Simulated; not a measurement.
## Cost against accuracy in the optics of Ca2BIN2 (model structure)

Settings are changed, step by step, from a base run on Ca2BIN2 (model structure). The structure is a model built here, which may or may not match a known phase. It was built so: All Br replaced by I and Sr replaced by Ca in the R-3m structure of Sr2BBrN2.

Main program and level: unnamed code; DFT, PBE, plane-wave PAW, default files, scalar-relativistic, independent-particle optical response without local fields.

## (1) The starting structure

It takes space group R-3m (No. 166, trigonal). The conventional cell has a = 4.053 Å, b = 4.053 Å, c = 26.067 Å, α = 90.00°, β = 90.00°, γ = 120.00°. Nearest to I lie 6 Ca at 3.23 Å. Nearest to Ca lie 3 N at 2.47 Å and 3 B at 3.15 Å and 3 I at 3.23 Å. N has 1 B at 1.32 Å and 3 Ca at 2.47 Å nearest. Nearest to B lie 2 N at 1.32 Å and 6 Ca at 3.15 Å. All Br replaced by I and Sr replaced by Ca in the R-3m structure of Sr2BBrN2. Farther neighbours and most contacts between anions are not listed.

## (2) Relaxation

The structure was built or cut out here, so it is relaxed before any spectrum is computed.

This step: DFT, PBE, plane-wave PAW, default files, scalar-relativistic, relaxation.

input.yaml reads:

```yaml
crystal:
  lattice:
    - [2.02639849, 1.16994171, 8.68913915]
    - [-2.02639849, 1.16994171, 8.68913915]
    - [0.0, -2.33988343, 8.68913915]
  atoms:
    - { symbol: I, position: [0.0, 0.0, 0.0] }
    - { symbol: Ca, position: [0.752165, 0.752165, 0.752165] }
    - { symbol: Ca, position: [0.247835, 0.247835, 0.247835] }
    - { symbol: "N", position: [0.550578, 0.550578, 0.550578] }
    - { symbol: "N", position: [0.449422, 0.449422, 0.449422] }
    - { symbol: B, position: [0.5, 0.5, 0.5] }
kpoints:
  mp_grid: { grid: [7, 7, 7] }
scf:
  occupations: { method: fermi_dirac, width: 0.05 }
hamiltonian:
  xc: pbe
  pseudopotentials: { kind: paw }
output:
  forces: true
  stress: true
relax:
  f_tol: 0.02
  max_steps: 50
  cell: {}
```

The run is started by

```sh
$ dft run input.yaml --threads 2 --pin off --max-ram 5120MiB --backend cpu --events-out ev --progress --plain --runs-dir out
```

Numbers of over 12 decimals in the logs are rounded to 6 here.

What it wrote:

```text
[...]
cell:  # Å, volume = 122.7831 Å³
    - [1.974616, 1.140045, 9.090393]
    - [-1.974616, 1.140045, 9.090393]
    - [0, -2.280090, 9.090393]
  atoms:
    - { symbol: I, position: [0, 0, 0] }
    - { symbol: Ca, position: [0.756347, 0.756347, 0.756347] }
    - { symbol: Ca, position: [0.243653, 0.243653, 0.243653] }
    - { symbol: N, position: [0.549486, 0.549486, 0.549486] }
    - { symbol: N, position: [0.450514, 0.450514, 0.450514] }
    - { symbol: B, position: [0.5, 0.5, 0.5] }
[key lines of the parts left out:]
SCF converged after 4 iterations
Free energy (F): -12078.303890 eV
Fermi energy:    7.204907 eV
P = ⅓ Tr σ = 0.0022 GPa (0.022 kbar)
```

The job ended after 12 s (2 threads of AMD EPYC 9R45, shared host; peak memory 0.57 GiB).

Relaxation path:

```csv
step,energy less that of the first step (eV),largest force component (eV/Å),pressure (GPa),volume (Å³)
1,0.0000,2.1473,0.71,123.60
2,-0.1400,0.7286,1.72,120.76
3,-0.2309,0.0295,-0.02,122.67
4,-0.2335,0.0280,-0.01,122.67
5,-0.2335,0.0032,0.01,122.74
6*,-0.2340,0.0075,0.00,122.74
7,-0.2340,0.0016,0.00,122.78
8*,-0.2340,0.0016,0.00,122.78
```

Relaxation steps marked * repeat the geometry before them on a plane-wave basis chosen anew for their cell, so energy and pressure can jump there.

Forces are held to the 12 operations that the run works with; a distortion that breaks them can't arise in this run.

```csv
"conventional cell, symmetrised",before,after,change
a (Å),4.053,3.949,-2.6 %
b (Å),4.053,3.949,-2.6 %
c (Å),26.067,27.271,+4.6 %
volume (Å³/atom),20.60,20.46,-0.7 %
```

The atoms that moved most (Å, as changes of fractional coordinates times the final cell):

```csv
atom,dx,dy,dz,length
Ca3,0.000,0.000,-0.114,0.114
Ca2,0.000,0.000,0.114,0.114
N4,0.000,0.000,-0.030,0.030
N5,0.000,0.000,0.030,0.030
```

Final coordinates:

```cif
data_structure
_symmetry_space_group_name_H-M 'P 1'
_symmetry_Int_Tables_number 1
_cell_length_a 9.3720
_cell_length_b 9.3720
_cell_length_c 9.3720
_cell_angle_alpha 24.326
_cell_angle_beta 24.326
_cell_angle_gamma 24.326
_cell_volume 122.78
loop_
_atom_site_label
_atom_site_type_symbol
_atom_site_fract_x
_atom_site_fract_y
_atom_site_fract_z
_atom_site_occupancy
I1 I 0.00000 0.00000 0.00000 1
Ca2 Ca 0.75635 0.75635 0.75635 1
Ca3 Ca 0.24365 0.24365 0.24365 1
N4 N 0.54949 0.54949 0.54949 1
N5 N 0.45051 0.45051 0.45051 1
B6 B 0.50000 0.50000 0.50000 1
```

The relaxation ends with a largest force component of 0.0016 eV/Å and a pressure of 0.00 GPa.

## (3) Spectrum

With the density converged, the vertical transitions are summed over the zone.

This step: DFT, PBE, plane-wave PAW, default files, scalar-relativistic, independent-particle optical response without local fields.

input.yaml reads:

```yaml
crystal:
  lattice:
    - [1.9746160267, 1.1400450928, 9.0903931743]
    - [-1.9746160267, 1.1400450928, 9.0903931743]
    - [0.0, -2.2800901909, 9.0903931737]
  atoms:
    - { symbol: I, position: [0.0, 0.0, 0.0] }
    - { symbol: Ca, position: [0.7563474059, 0.7563474059, 0.7563474059] }
    - { symbol: Ca, position: [0.2436525941, 0.2436525941, 0.2436525941] }
    - { symbol: "N", position: [0.5494858724, 0.5494858724, 0.5494858724] }
    - { symbol: "N", position: [0.4505141276, 0.4505141276, 0.4505141276] }
    - { symbol: B, position: [0.5, 0.5, 0.5] }
kpoints:
  mp_grid: { grid: [7, 7, 7] }
scf:
  occupations: { method: fixed }
hamiltonian:
  xc: pbe
  pseudopotentials: { kind: paw }
output:
  optics:
    e_range: [0, 40]
    de: 0.05
    sigma: 0.1
    nscf_kmesh: { grid: [8, 8, 8] }
    bands: auto
```

What it wrote:

```text
[...]
Crystal: 6 atoms, lattice volume = 122.783 Å³
Basis set: ecut = 420 eV, 2461 PW (Γ), FFT grids on a1−a3, a2−a3, a3
Bands: 31, of which v1, the nominal top of the filled ones, is band 25 counted from 1 (24 counted from 0)
[...]
k-points: 44 of 343
[...]
SCF 1 converged in 9 iterations: F = -12078.303875 eV  dr2 = 4.40e-12
[...]
SCF converged after 9 iterations
Free energy (F): -12078.303875 eV
[...]
Fermi energy:    5.776675 eV
[...]
(head of the table of spectra)
# eps_inf(xx yy zz) = 4.276783 4.276783 5.028400
# eps_inf_bands = all
# eps_inf_summed_bands(xx yy zz) = 4.260248 4.260248 5.014546
# eps_inf_completed(xx yy zz) = 4.276783 4.276783 5.028400
# k_sum = mesh_cells
# eps2_relative_error = 0.0013
# eps_inf_relative_error = 0.0037
# f_sum_n_eff(xx yy zz) = 40.587847 40.587847 41.577017 of n_electrons = 50.000000
# f_sum_n_eff_momentum_only(xx yy zz) = 30.321041 30.321041 30.859380
# n_bands = 114
# n_bands_set_by = photon_energy
# valid_up_to_ev = 38.064883
# evaluated_top_ev = 85.000000
# all_electron_strengths = true
# band_completion = completed
# lanczos_steps = 6
# wanted_up_to_ev = 30.807664
# change_inside_cells = 0.0001 (estimated)
```

It took 74 s on 2 threads; peak memory 2.3 GiB; 1.9 min of CPU time.

This step gave:

- electronic dielectric constant ε∞, mean over x, y and z (by symmetry where fewer were run): 4.527
- absorption onset, first axis (α over 10⁴ cm⁻¹, or the direct gap if that lies higher): 3.079 eV
- main peak of Im epsilon, first axis: 5.540 eV
- photocurrent from vertical transitions in a film 500 nm thick on a perfect mirror (two passes), AM1.5G, no front reflection, all carriers collected: 1.295 mA/cm²
- least direct gap on the mesh: 2.980 eV
- bands summed: 114
- spectra valid up to: 38.06 eV
- program's estimate of the k-sum error in Im epsilon: 0.13 %
- electrons in the f-sum: 40.59

The Im ε has structure finer than the step of the table below, so its rows give means over 1 eV, whole bins alone (the curve runs from 0 to 31.4 eV). Peaks (eV: height): E ∥ x or y 5.5: 8.73, 6.8: 6.83, 7.6: 6.69, 9.1: 4.29, 27.3: 2.54; E ∥ z 4.5: 11.2, 6.4: 11.1, 6.9: 10.9, 8.3: 4.99, 25.7: 2.52.

Im ε against photon energy; means over each step:

```csv
photon energy (eV),E ∥ x or y,E ∥ z
2,0,0
3,0.0894,0.00843
4,0.250,1.70
5,4.04,7.43
6,7.06,6.54
7,6.05,9.84
8,4.57,4.55
9,3.57,2.94
10,2.54,1.89
11,1.72,1.04
12,1.41,1.12
13,1.30,0.743
14,0.912,0.951
15,0.661,0.727
16,0.574,0.465
17,0.386,0.261
18,0.334,0.303
19,0.326,0.271
20,0.355,0.208
21,0.368,0.261
22,0.359,0.362
23,0.388,0.326
24,0.551,0.755
25,1.20,1.80
26,1.31,1.60
27,1.73,1.58
28,0.808,0.700
29,0.446,0.376
30,0.308,0.246
```

## (4) Volume, -6 %

Deforming the cell changes overlaps and with them gaps and oscillator strengths.

Changes to input.yaml since step 3:

```diff
@@ -2,5 +2,5 @@
   lattice:
-    - [1.9746160267, 1.1400450928, 9.0903931743]
-    - [-1.9746160267, 1.1400450928, 9.0903931743]
-    - [0.0, -2.2800901909, 9.0903931737]
+    - [1.9343064298, 1.1167723362, 8.9048228763]
+    - [-1.9343064298, 1.1167723362, 8.9048228763]
+    - [0.0, -2.2335446776, 8.9048228757]
   atoms:
```

What it wrote:

```text
[...]
Crystal: 6 atoms, lattice volume = 115.416 Å³
Basis set: ecut = 420 eV, 2285 PW (Γ), FFT grids on a1−a3, a2−a3, a3
Bands: 31, of which v1, the nominal top of the filled ones, is band 25 counted from 1 (24 counted from 0)
[...]
k-points: 44 of 343
[...]
SCF 1 converged in 9 iterations: F = -12078.197530 eV  dr2 = 6.27e-12
[...]
SCF converged after 9 iterations
Free energy (F): -12078.197530 eV
[...]
Fermi energy:    6.499842 eV
[...]
(head of the table of spectra)
# eps_inf(xx yy zz) = 4.392095 4.392095 5.095801
# eps_inf_bands = all
# eps_inf_summed_bands(xx yy zz) = 4.376054 4.376054 5.082323
# eps_inf_completed(xx yy zz) = 4.392095 4.392095 5.095801
# k_sum = mesh_cells
# eps2_relative_error = 0.0010
# eps_inf_relative_error = 0.0037
# f_sum_n_eff(xx yy zz) = 41.038536 41.038536 42.015110 of n_electrons = 50.000000
# f_sum_n_eff_momentum_only(xx yy zz) = 30.375145 30.375145 30.871769
# n_bands = 114
# n_bands_set_by = photon_energy
# valid_up_to_ev = 39.575084
# evaluated_top_ev = 86.500000
# all_electron_strengths = true
# band_completion = completed
# lanczos_steps = 6
# wanted_up_to_ev = 31.773212
# change_inside_cells = 0.0001 (estimated)
```

It took 70 s on 2 threads; peak memory 2.3 GiB.

This step gave:

| Property | Result |
| --- | --- |
| electronic dielectric constant ε∞, mean over x, y and z (by symmetry where fewer were run) | 4.627 |
| absorption onset, first axis (α over 10⁴ cm⁻¹, or the direct gap if that lies higher) | 3.169 eV |
| main peak of Im epsilon, first axis | 5.700 eV |
| centre of weight of the strongest loss peak in the window | 29.69 eV |
| photocurrent from vertical transitions in a film 500 nm thick on a perfect mirror (two passes), AM1.5G, no front reflection, all carriers collected | 1.075 mA/cm² |
| least direct gap on the mesh | 3.011 eV |
| spectra valid up to | 39.58 eV |
| program's estimate of the k-sum error in Im epsilon | 0.1 % |
| electrons in the f-sum | 41.04 |

The atoms keep their fractional positions in the strained cell; they aren't relaxed.

The Im ε, E ∥ x or y has structure finer than the step of the table below, so its rows give means over 1 eV, whole bins alone (the curve runs from 0 to 31.4 eV). Peaks (eV: height): base run 5.5: 8.73, 6.8: 6.83, 7.6: 6.69, 9.1: 4.29, 27.3: 2.54; volume, -6 % 5.7: 8.68, 6.9: 7.09, 7.9: 5.97, 9.5: 4.17, 27.4: 2.43.

The runs together, line E ∥ x or y. Table of Im ε, E ∥ x or y by photon energy; means over each step:

```csv
photon energy (eV),base run,"volume, -6 %"
2,0,0
3,0.0894,0.0720
4,0.250,0.180
5,4.04,3.47
6,7.06,7.63
7,6.05,6.32
8,4.57,4.99
9,3.57,3.66
10,2.54,3.03
11,1.72,1.88
12,1.41,1.49
13,1.30,1.25
14,0.912,1.13
15,0.661,0.768
16,0.574,0.619
17,0.386,0.508
18,0.334,0.371
19,0.326,0.328
20,0.355,0.328
21,0.368,0.343
22,0.359,0.358
23,0.388,0.367
24,0.551,0.760
25,1.20,1.29
26,1.31,1.32
27,1.73,1.60
28,0.808,1.02
29,0.446,0.473
30,0.308,0.366
```

ε∞ goes from 4.53 to 4.63, the least direct gap goes from 2.98 to 3.01 eV, the onset goes from 3.08 to 3.17 eV and the main peak goes from 5.54 to 5.70 eV, at about the same cost.

## (5) Static response, LDA

Perturbation theory gives the static response with local fields and the functional's kernel, and it needs no empty bands.

This step: DFT, LDA, plane-wave PAW, default files, scalar-relativistic, static field response by perturbation theory with local fields.

Changes to input.yaml since step 4:

```diff
@@ -2,5 +2,5 @@
   lattice:
-    - [1.9343064298, 1.1167723362, 8.9048228763]
-    - [-1.9343064298, 1.1167723362, 8.9048228763]
-    - [0.0, -2.2335446776, 8.9048228757]
+    - [1.9746160267, 1.1400450928, 9.0903931743]
+    - [-1.9746160267, 1.1400450928, 9.0903931743]
+    - [0.0, -2.2800901909, 9.0903931737]
   atoms:
@@ -17,10 +17,4 @@
 hamiltonian:
-  xc: pbe
+  xc: lda
   pseudopotentials: { kind: paw }
-output:
-  optics:
-    e_range: [0, 40]
-    de: 0.05
-    sigma: 0.1
-    nscf_kmesh: { grid: [8, 8, 8] }
-    bands: auto
+dielectric: {}
```

What it wrote:

```text
[...]
Crystal: 6 atoms, lattice volume = 122.783 Å³
Basis set: ecut = 420 eV, 2461 PW (Γ), exchange–correlation on 128×128×128 points (8 copies of the dense FFT grid, shifted against one another)
Bands: 31, of which v1, the nominal top of the filled ones, is band 25 counted from 1 (24 counted from 0)
[...]
k-points: 100 of 343 (irreducible under 2 space group operations, time reversal used)
[...]
SCF 1 converged in 9 iterations: F = -11806.679693 eV  dr2 = 3.73e-11
[...]
DFPT response loops at Γ: preconditioner auto → Resta (q_TF=auto, 2.349 Å⁻¹)  ε∞=4.9 (no band partly filled); β = 1.00, the filter's whole step (`scf.mixing.beta` (0.50) is not read by the response loops at its default; to damp them type it under 1.00, their step now; it binds the ground state too); Broyden in place of MSR1
[...]
Bands: 26, of which v1, the nominal top of the filled ones, is band 25 counted from 1 (24 counted from 0)
k-points: 60 of 512
[...]
SCF 1 converged in 4 iterations: F = -11806.665321 eV  dr2 = 8.13e-9
[...]
SCF converged after 9 iterations
Free energy (F): -11806.679693 eV
[...]
Fermi energy:    5.494566 eV
[...]
ε∞ (high-frequency dielectric tensor):
[...]
solved inside a basis spanned on kpoints, on 8×8×8 k-points, its susceptibility summed on 12×12×12: ε∞ is read to err by 1.2e-2, Z* by 1.9e-2 e (field_mesh: kpoints solves on kpoints); Z* is corrected for what the basis lacks
```

The job ended after 71 s (2 threads; peak memory 1.9 GiB; 2.3 min of CPU time).

Read-outs, printed or worked out from the files:

* electronic dielectric constant ε∞, mean over x, y and z (by symmetry where fewer were run): 4.211

ε∞ with local fields:

```
4.06 0.00 0.00
0.00 4.06 0.00
0.00 0.00 4.52
```

Diagonal elements. Born, by row:

```csv
atom,Z*xx (e),Z*yy (e),Z*zz (e)
I1,-1.12,-1.12,-1.585
Ca2,2.42,2.42,2.347
Ca3,2.42,2.42,2.347
N4,-1.76,-1.76,-3.198
N5,-1.76,-1.76,-3.198
B6,-0.2,-0.2,3.288
```

The principal values of the ε∞ with local fields are 4.06, 4.06 and 4.52.

## (6) A changed input

In this try the input is made faulty on purpose, to show what that does.

This step: DFT, PBE, plane-wave PAW, default files, scalar-relativistic, independent-particle optical response without local fields.

Changes to input.yaml since step 5:

```diff
@@ -16,5 +16,13 @@
   occupations: { method: fixed }
+  n_extra_bands: 2
+  max_iter: 60
 hamiltonian:
-  xc: lda
+  xc: pbe
   pseudopotentials: { kind: paw }
-dielectric: {}
+output:
+  optics:
+    e_range: [0, 40]
+    de: 0.05
+    sigma: 0.1
+    nscf_kmesh: { grid: [8, 8, 8] }
+    bands: scf
```

What it wrote:

```text
[...]
Crystal: 6 atoms, lattice volume = 122.783 Å³
Basis set: ecut = 420 eV, 2461 PW (Γ), FFT grids on a1−a3, a2−a3, a3
Bands: 27, of which v1, the nominal top of the filled ones, is band 25 counted from 1 (24 counted from 0)
Symmetry: 12 space group operations
[...]
k-points: 44 of 343
[...]
SCF iter   1: F=—  HF=-12078.302608 eV  |F-HF|=—  |Δ(HF+E_count)|=         —  Δρ=1.47e-3  dr2=3.27e-3  ethr=1.77e-3  ⟨swp⟩=6.6  Hψ=5030  notcnv=0
[...]
SCF iter   9: F=-12078.303875 eV  HF=-12078.303875 eV  |F-HF|=7.28e-12  |Δ(HF+E_count)|=  2.91e-11  Δρ=6.45e-8  dr2=5.16e-12  ethr=1.00e-12  ⟨swp⟩=4.8  Hψ=4510  notcnv=0
SCF 1 converged in 9 iterations: F = -12078.303875 eV  dr2 = 5.16e-12
[...]
NSCF: frozen V_eff on 65 k-points
[...]
SCF converged after 9 iterations
Free energy (F): -12078.303875 eV
[...]
Internal energy: -12078.303875 eV  (E = F + TS)
E sigma→0 (E₀):  -12078.303875 eV
Fermi energy:    5.776675 eV
[...]
--- Band table (eV; the first three rows and the last of 44) ---
  k-point 0: bands = [... 21 lower, 5.2751, 5.2751, 5.5609, 5.5609, 8.5411, 10.5573]
  k-point 1: bands = [... 21 lower, 4.6968, 5.2785, 5.3264, 5.3792, 9.0873, 10.3822]
  k-point 2: bands = [... 21 lower, 3.7293, 4.9893, 5.2303, 5.4798, 9.6613, 10.0050]
  k-point 43: bands = [... 21 lower, 4.6235, 5.0723, 5.2805, 5.6418, 9.2865, 10.4498]
```

Elapsed: 41 s, on 2 threads; peak memory 1.1 GiB.

The column dr2 measures how far the density is from self-consistency, as an energy; F and HF (Harris–Foulkes) agree once it is small.

The run finished. A setting was moved off its sound value on purpose, so it serves as a test and not as the result.

The fault put into the input: too few empty bands for the window (output.optics.bands = "scf" and scf.n_extra_bands = 2).

The cure is to go back to the base run's input.

ε∞ goes from 4.53 to 2.03, the least direct gap stays at 2.98 eV and the onset goes from 3.08 to 3.02 eV, in 56 % of the base run's time. This run lacks the estimate for the higher bands; the summed bands alone gave 4.51 in the other.

The runs together, line E ∥ x or y. Table of Im ε, E ∥ x or y by photon energy; read off at these points:

```csv
photon energy (eV),sound run,this run
2.0,0,0
3.0,0.0844,0.0835
3.2,0.190,0.190
4.0,0.163,-
5.0,3.44,-
5.5,8.73,-
6.0,7.07,-
6.8,6.83,-
7.0,6.18,-
7.6,6.69,-
8.0,3.66,-
9.0,3.86,-
10.0,2.55,-
11.0,1.72,-
12.0,1.31,-
13.0,1.38,-
14.0,0.880,-
15.0,0.634,-
16.0,0.574,-
17.0,0.376,-
18.0,0.338,-
19.0,0.321,-
20.0,0.341,-
21.0,0.379,-
22.0,0.357,-
23.0,0.402,-
24.0,0.613,-
25.0,1.16,-
26.0,1.27,-
27.0,1.76,-
27.3,2.54,-
28.0,0.740,-
29.0,0.511,-
30.0,0.297,-
31.0,0.202,-
```

(Part 1 of 2 ends here.)

[Logs are printed without paths, hosts, clocks, repeated set-up lines and the standing remarks that a program may print on its own settings, such as how far it seeks lower states.]

[Hosts, paths, dates, database ids (printed as entryN), source tags and the programs' standing remarks are cut or masked in the printed files.]
